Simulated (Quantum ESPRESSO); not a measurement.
System: SrO, space group Fm-3m.

Symmetry: Fm-3m, No. 225, cubic system. Conventional cell: a = 5.281 Å, b = 5.281 Å, c = 5.281 Å, α = 90.00°, β = 90.00°, γ = 90.00°. Nearest to Sr lie 6 O at 2.64 Å. Nearest to O lie 6 Sr at 2.64 Å. Farther neighbours and most contacts between anions are not listed.

```xyz
2
Lattice="0.0000 2.6405 2.6405 2.6405 0.0000 2.6405 2.6405 2.6405 0.0000" Properties=species:S:1:pos:R:3 pbc="T T T"
Sr    2.6405    2.6405    2.6405
O     0.0000    0.0000    0.0000
```

Computed with Quantum ESPRESSO 7.5: DFT PBE, scalar-relativistic, plane waves, GBRV ultrasoft pseudopotentials. Run with cutoff 45 Ry, 8×8×8 k-mesh, fixed occupations, response threshold 1.00e-18, field response on, q point (0, 0, 0). The q-mesh is coarse, and the expansion can converge slowly with it.

No LO-TO term.

The database entry behind the starting cell differs from later determinations by our own check (about 0.5 % short), so it need not match the best structure at ambient conditions.

Question: What does the calculation give for the vibrational modes at Γ?

2 atoms give 6 modes, of which three are translations at zero and 3 are optical. In the optical mode the centre of mass rests, so O takes the share M(Sr)/(M(O) + M(Sr)) = 85 % of the kinetic energy. The highest mode in this list at Γ lies at 160.0 cm⁻¹.

No LO-TO term. Modes at Γ, with each element's share of the kinetic energy:

| mode | frequency (cm⁻¹) | symmetry | Sr % | O % |
| --- | --- | --- | --- | --- |
| 1 | -1.5 | T_1u G_15 G_4- I | 85 | 15 |
| 2 | -1.5 | T_1u G_15 G_4- I | 85 | 15 |
| 3 | -1.5 | T_1u G_15 G_4- I | 85 | 15 |
| 4 | 160.0 | T_1u G_15 G_4- I | 15 | 85 |
| 5 | 160.0 | T_1u G_15 G_4- I | 15 | 85 |
| 6 | 160.0 | T_1u G_15 G_4- I | 15 | 85 |

Displacements in mode 4 (160.0 cm⁻¹), the largest set to 1:
```
Sr1  0.18 -0.04 -0.05
O2  -1.00  0.24  0.27
```

Wall times in the study that this comes from, which may hold more runs than are used here (PBE, SrO, cutoff 45 Ry), on shared hosts:

| program | run | atoms | k-mesh | supercell | hardware | runs | wall time |
| --- | --- | --- | --- | --- | --- | --- | --- |
| Quantum ESPRESSO's pw.x | SCF | 2 | 6×6×6 | – | 4 MPI ranks of Intel Xeon 6975P-C (Granite Rapids) | 1 | 2.3 s |
| Quantum ESPRESSO's pw.x | cell relaxation | 2 | 8×8×8 | – | 4 MPI ranks of Intel Xeon 6975P-C (Granite Rapids) | 1 | 10 s |
| Quantum ESPRESSO's pw.x | SCF | 2 | 8×8×8 | – | 4 MPI ranks of Intel Xeon 6975P-C (Granite Rapids) | 6 | 3.6 to 4.4 s each |
| Quantum ESPRESSO's ph.x | phonons by linear response | 2 | 8×8×8 | – | 4 MPI ranks of Intel Xeon 6975P-C (Granite Rapids) | 6 | 25 to 28 s each |
| Quantum ESPRESSO's pw.x | SCF | 16 in the unit cell | 3×3×3 | 2×2×2 | 2 MPI ranks of Intel Xeon 6975P-C (Granite Rapids) | 7 | 80 s to 1.8 min each |

Each time is that of one step. Some steps read the files of earlier runs, which need not all be listed here.

[Logs are printed without paths, hosts, clocks, repeated set-up lines and the standing remarks that a program may print on its own settings, such as how far it seeks lower states.]

[Hosts, paths, dates, database ids (printed as entryN), source tags and the programs' standing remarks are cut or masked in the printed files.]

[A step with changed settings may run another functional than the one named; its input shows which.]

[Pressures of single members of a volume series are the stress at the run's cutoff; with an incomplete basis they can lie off −dE/dV of the same runs, and they are not shown converged.]
